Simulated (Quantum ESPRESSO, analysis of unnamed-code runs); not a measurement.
## V_N in AlN (P6_3mc): configuration coordinates (+1/0) (Quantum ESPRESSO)

How strongly does a change of charge (+1/0) at V_N couple to the lattice of AlN (P6_3mc)? Model: a cell of 72 host atoms with 1 N taken out.

Method: Quantum ESPRESSO plane-wave DFT, PBE, PseudoDojo 0.4.1 SR PBE standard potentials; two charge states of a defect supercell and the line between their minima, in Quantum ESPRESSO 7.5.

This is a report of a sequence of runs, with most program output left out.

**1. The structure**

The cell holds 71 atoms: 36 Al and 35 N. Its edges and angles: a = 9.385 Å, b = 9.385 Å, c = 10.031 Å, α = 90.0°, β = 90.0°, γ = 120.0°. It derives from AlN. Nearest the centre at fractional (0.556, 0.444, 0.440): Al57 at 1.90 Å, Al26 at 1.90 Å, Al34 at 1.92 Å, Al33 at 1.94 Å, N59 at 3.06 Å, N39 at 3.09 Å, N28 at 3.09 Å, N32 at 3.10 Å. The cell carries charge +1.

The host's cell was relaxed beforehand at this level; the supercell's shortest repeat is 9.4 Å, and it is sampled at the zone centre.

**2. Relaxation at charge +1**

Each charge is relaxed from slightly displaced atoms, without symmetry and at a held total moment; a net charge is offset by a uniform background.

Contents of pw.in:

```
&CONTROL
  calculation = 'relax'
  prefix = 'pwscf'
  outdir = './tmp'
  pseudo_dir = './pseudo'
  tprnfor = .true.
  disk_io = 'low'
  nstep = 90
  forc_conv_thr = 0.00047
  etot_conv_thr = 0.0001
/
&SYSTEM
  ibrav = 0
  nat = 71
  ntyp = 2
  ecutwfc = 84
  nbnd = 149
  occupations = 'smearing'
  smearing = 'fd'
  degauss = 0.00073499
  tot_charge = 1
  nosym = .true.
/
&ELECTRONS
  conv_thr = 7d-08
  electron_maxstep = 100
  mixing_beta = 0.5
/
&IONS
  ion_dynamics = 'bfgs'
/
ATOMIC_SPECIES
Al    26.9815 Al.upf
N     14.0070 N.upf
CELL_PARAMETERS angstrom
   9.3846425199    0.0000000000    0.0000000000
  -4.6923214100    8.1273389100    0.0000000000
   0.0000000000    0.0000000000   10.0306231666
ATOMIC_POSITIONS crystal
Al     0.2224998753    0.1116624815    0.2492205840
Al     0.1092680518    0.2213830727    0.4981476067
N      0.2235551200    0.1135846415    0.4396334089
N      0.1105714020    0.2231262869    0.1909031608
Al     0.2215320664    0.1093938172    0.7495867916
[... 2 atom lines left out ...]
N      0.1095657367    0.2198829955    0.6907751189
Al     0.2223002654    0.4440994394    0.2458669212
[... 1 atom line left out ...]
N      0.2193356455    0.4435626911    0.4389061671
[... 1 atom line left out ...]
Al     0.2229863670    0.4460766932    0.7487578073
[... 11 atom lines left out ...]
Al     0.5547254688    0.1109315551    0.2515103014
Al     0.4452444000    0.2216183109    0.4990793594
N      0.5565615855    0.1139229702    0.4397293874
N      0.4442844271    0.2228729697    0.1901888620
Al     0.5542121525    0.1090549626    0.7496133059
[... 2 atom lines left out ...]
N      0.4461211331    0.2222122578    0.6912418666
Al     0.5538121699    0.4450842839    0.2471059602
Al     0.4409102883    0.5549936073    0.4982847651
N      0.4467781449    0.5596985301    0.1891256887
Al     0.5547478218    0.4448235415    0.7503677976
[... 2 atom lines left out ...]
N      0.4435277539    0.5536093761    0.6907580334
Al     0.5550812709    0.7795718449    0.2499187715
[... 1 atom line left out ...]
N      0.5513183712    0.7756896255    0.4409120627
[... 1 atom line left out ...]
Al     0.5559848600    0.7762173083    0.7507954546
[... 4 atom lines left out ...]
Al     0.7755979897    0.2198640250    0.5015103826
[... 1 atom line left out ...]
N      0.7763664037    0.2216192856    0.1895316836
[... 4 atom lines left out ...]
Al     0.8862535563    0.4411942661    0.2507295599
Al     0.7778062323    0.5556874113    0.4985055133
N      0.8891181273    0.4434491040    0.4401557643
N      0.7748841480    0.5533110900    0.1923666464
Al     0.8883475221    0.4449827752    0.7495800044
[... 2 atom lines left out ...]
N      0.7802862391    0.5568115231    0.6909416130
Al     0.8867128059    0.7752271840    0.2510504819
Al     0.7791926560    0.8886291954    0.5004408796
N      0.8909049406    0.7793118294    0.4417473204
[... 4 atom lines left out ...]
N      0.7785328584    0.8904387100    0.6879112963
K_POINTS gamma
```

Started as:

```bash
OMP_NUM_THREADS=1 mpirun -n 4 pw.x -in pw.in > pw.out
```

Run time: 9.1 min. Hardware: 4 MPI ranks of Arm Neoverse V1, shared host; peak memory 1.3 GiB.

Relaxation path:

| step | energy less that of the first step (eV) |
| --- | --- |
| 0 | 0.0000 |
| 1 | -0.4661 |
| 2 | -0.5601 |
| 3 | -0.5753 |
| 4 | -0.5853 |
| 5 | -0.5893 |
| 6 | -0.5920 |
| 7 | -0.5934 |
| 8 | -0.5943 |
| 9 | -0.5948 |
| 10 | -0.5951 |
| 11 | -0.5953 |
| 12 | -0.5954 |

The atoms that moved most (Å):

| atom | dx | dy | dz | length |
| --- | --- | --- | --- | --- |
| Al33 | 0.015 | -0.004 | -0.086 | 0.087 |
| Al57 | 0.035 | 0.022 | 0.026 | 0.049 |
| Al26 | -0.014 | -0.041 | 0.019 | 0.047 |
| N7 | 0.028 | 0.020 | 0.032 | 0.047 |
| N43 | 0.028 | -0.013 | 0.030 | 0.043 |
| N35 | -0.008 | -0.033 | 0.025 | 0.043 |
| Al64 | 0.002 | 0.031 | -0.026 | 0.041 |
| Al34 | -0.012 | 0.028 | 0.027 | 0.040 |

Levels next to the filling edge at the end (bands from 1, the run's own zero):

| spin | band | energy (eV) | filled by count |
| --- | --- | --- | --- |
| both | 137 | 6.389 | yes |
| both | 138 | 6.688 | yes |
| both | 139 | 6.688 | yes |
| both | 140 | 6.847 | yes |
| both | 141 | 6.873 | yes |
| both | 142 | 10.841 | no |
| both | 143 | 11.176 | no |
| both | 144 | 11.192 | no |
| both | 145 | 11.195 | no |
| both | 146 | 11.985 | no |

From the first step to the last the energy fell by 0.595 eV, and the largest move was 0.09 Å (Al33).

**3. Relaxation at charge 0**

The state with one electron more starts from the ideal cell with other random displacements.

Contents of pw.in:

```
&CONTROL
  calculation = 'relax'
  prefix = 'pwscf'
  outdir = './tmp'
  pseudo_dir = './pseudo'
  tprnfor = .true.
  disk_io = 'low'
  nstep = 90
  forc_conv_thr = 0.00047
  etot_conv_thr = 0.0001
/
&SYSTEM
  ibrav = 0
  nat = 71
  ntyp = 2
  ecutwfc = 84
  nbnd = 150
  occupations = 'smearing'
  smearing = 'fd'
  degauss = 0.00073499
  nspin = 2
  starting_magnetization(1) = 0.1667
  starting_magnetization(2) = 0.1
  tot_magnetization = 1
  nosym = .true.
/
&ELECTRONS
  conv_thr = 7d-08
  electron_maxstep = 100
  mixing_beta = 0.3
/
&IONS
  ion_dynamics = 'bfgs'
/
ATOMIC_SPECIES
Al    26.9815 Al.upf
N     14.0070 N.upf
CELL_PARAMETERS angstrom
   9.3846425199    0.0000000000    0.0000000000
  -4.6923214100    8.1273389100    0.0000000000
   0.0000000000    0.0000000000   10.0306231666
ATOMIC_POSITIONS crystal
Al     0.2190890074    0.1115896781    0.2496969109
Al     0.1107537895    0.2222933440    0.4983437026
[... 23 atom lines left out ...]
Al     0.4431975888    0.2215034820    0.4969137226
[... 5 atom lines left out ...]
N      0.4453166465    0.2223468962    0.6898517772
Al     0.5537211939    0.4443210421    0.2509370215
Al     0.4436073270    0.5551361526    0.4992999960
N      0.4431495657    0.5526154599    0.1900174451
[... 21 atom lines left out ...]
Al     0.7760446130    0.5557703045    0.4979094356
[... 13 atom lines left out ...]
N      0.7781950439    0.8865786434    0.6919728958
K_POINTS gamma
```

Run time: 18 min. Hardware: 4 MPI ranks; peak memory 1.6 GiB.

The steps of the relaxation:

| step | energy less that of the first step (eV) |
| --- | --- |
| 0 | 0.0000 |
| 1 | -0.4295 |
| 2 | -0.5641 |
| 3 | -0.5924 |
| 4 | -0.6136 |
| 5 | -0.6328 |
| 6 | -0.6423 |
| 7 | -0.6462 |
| 8 | -0.6495 |
| 9 | -0.6504 |
| 10 | -0.6509 |
| 11 | -0.6511 |

The atoms that moved most (Å):

| atom | dx | dy | dz | length |
| --- | --- | --- | --- | --- |
| Al33 | 0.029 | -0.012 | -0.106 | 0.111 |
| Al26 | 0.004 | 0.057 | 0.056 | 0.080 |
| Al34 | 0.045 | -0.022 | 0.062 | 0.079 |
| Al57 | -0.033 | -0.027 | 0.049 | 0.065 |
| N28 | -0.011 | -0.028 | -0.055 | 0.063 |
| N59 | 0.024 | 0.001 | -0.048 | 0.054 |
| Al30 | -0.024 | -0.018 | -0.045 | 0.054 |
| Al61 | 0.025 | -0.012 | -0.042 | 0.050 |

Levels next to the filling edge at the end (bands from 1, the run's own zero):

| spin | band | energy (eV) | filled by count |
| --- | --- | --- | --- |
| up | 138 | 6.612 | yes |
| up | 139 | 6.662 | yes |
| up | 140 | 6.663 | yes |
| up | 141 | 6.848 | yes |
| up | 142 | 10.188 | yes |
| up | 143 | 10.972 | no |
| up | 144 | 11.001 | no |
| up | 145 | 11.175 | no |
| up | 146 | 11.923 | no |
| up | 147 | 11.930 | no |
| down | 137 | 6.378 | yes |
| down | 138 | 6.668 | yes |
| down | 139 | 6.668 | yes |
| down | 140 | 6.834 | yes |
| down | 141 | 6.866 | yes |
| down | 142 | 10.909 | no |
| down | 143 | 11.194 | no |
| down | 144 | 11.207 | no |
| down | 145 | 11.222 | no |
| down | 146 | 12.008 | no |

First to last step the energy falls by 0.651 eV; the largest move, 0.11 Å, is that of Al33.

**4. Single points along the line**

The straight line between the two minima reduces the change of structure to one coordinate; points past both ends test how harmonic the wells are.

R(λ) = R₀ + λ (R₁ − R₀), centre of mass held: λ = 0 is the minimum of charge 0, λ = 1 that of charge +1. One of the runs, charge +1 at λ = 0:

Contents of pw.in:

```
&CONTROL
  calculation = 'scf'
  prefix = 'pwscf'
  outdir = './tmp'
  pseudo_dir = './pseudo'
  tprnfor = .true.
  disk_io = 'low'
/
&SYSTEM
  ibrav = 0
  nat = 71
  ntyp = 2
  ecutwfc = 84
  nbnd = 149
  occupations = 'smearing'
  smearing = 'fd'
  degauss = 0.00073499
  tot_charge = 1
  nosym = .true.
/
&ELECTRONS
  conv_thr = 7d-08
  electron_maxstep = 100
  mixing_beta = 0.5
  startingpot = 'file'
  startingwfc = 'file'
/
ATOMIC_SPECIES
Al    26.9815 Al.upf
N     14.0070 N.upf
CELL_PARAMETERS angstrom
   9.3846425199    0.0000000000    0.0000000000
  -4.6923214100    8.1273389100    0.0000000000
   0.0000000000    0.0000000000   10.0306231666
ATOMIC_POSITIONS crystal
Al     0.2231947694    0.1118474981    0.2484993399
Al     0.1111094708    0.2220664863    0.4999847218
[... 23 atom lines left out ...]
Al     0.4471360104    0.2285382758    0.5024933068
[... 6 atom lines left out ...]
Al     0.5560648891    0.4428654695    0.2403248410
Al     0.4470346603    0.5524432419    0.5054647587
[... 1 atom line left out ...]
Al     0.5549567210    0.4444013022    0.7454386316
[... 5 atom lines left out ...]
N      0.5554213731    0.7745538528    0.4409077040
[... 14 atom lines left out ...]
Al     0.7708934453    0.5524095294    0.5028403764
[... 13 atom lines left out ...]
N      0.7776062832    0.8887492026    0.6908468409
K_POINTS gamma
```

Elapsed: 68 s, on 4 MPI ranks; peak memory 1.3 GiB.

Energies over each state's relaxed minimum (eV):

| λ | Q (amu½ Å) | charge +1 | charge 0 |
| --- | --- | --- | --- |
| -0.4 | -0.490 | 0.9257 | 0.0749 |
| 0 | 0.000 | 0.4709 | 0.0000 |
| 0.5 | 0.612 | 0.1173 | 0.1137 |
| 1 | 1.225 | 0.0000 | 0.4330 |
| 1.4 | 1.715 | 0.0737 | 0.6825 * |

A star marks a point with partly filled levels or a much changed spin density, which may lie on another state.

The 8 points took 14 min together.

**5. Configuration-coordinate diagram**

Each curve is fitted by a parabola E = ½ Ω² Q² through its minimum; S = relaxation energy / ħΩ. Starred points are left out of the fits.

ΔQ = 1.225 amu½ Å, ΔR = 0.263 Å, modal mass 21.7 amu.

| state | ħΩ (meV) | relaxation energy (eV) | S | largest miss (meV) |
| --- | --- | --- | --- | --- |
| charge +1 | 51.3 | 0.471 | 9.18 | 1.8 |
| charge 0 | 49.2 | 0.433 | 8.79 | 5.3 |

**6. What came out**

| Quantity | Value |
| --- | --- |
| ΔQ | 1.22 amu½ Å |
| relaxation energy of charge plus 1 | 0.47 eV |
| relaxation energy of charge 0 | 0.43 eV |
| Huang–Rhys factor of charge 0 | 8.8 |

**Reading.** The change of charge moves the atoms by ΔQ = 1.22 amu½ Å, and the cell's lattice takes up 0.47 eV (charge +1) and 0.43 eV (charge 0). From the minimum of charge 0 to that of charge +1 the largest moves are 0.07 to 0.10 Å, by 3 Al and 2 N atoms, 1.9 to 3.2 Å from the defect's centre. These are differences at fixed charge from uncorrected cell energies; ions beyond the cell can't answer, so in an ionic host they are too small. No level is placed here, since that needs the host's edges and a correction. The runs told in this session's steps took 41 min of wall time together, on 4 MPI ranks. Limits: one start from small random displacements, which can miss a deeper distorted minimum; one cell of 71 atoms at the zone centre, images 9.4 Å apart; that one point can miss the host's band edges, so a level near an edge may be bound by the sampling alone; PBE makes the gap too small and tends to spread out bound carriers.

[Logs are printed without paths, hosts, clocks, repeated set-up lines and the standing remarks that a program may print on its own settings, such as how far it seeks lower states.]

[Hosts, paths, dates, database ids (printed as entryN), source tags and the programs' standing remarks are cut or masked in the printed files.]
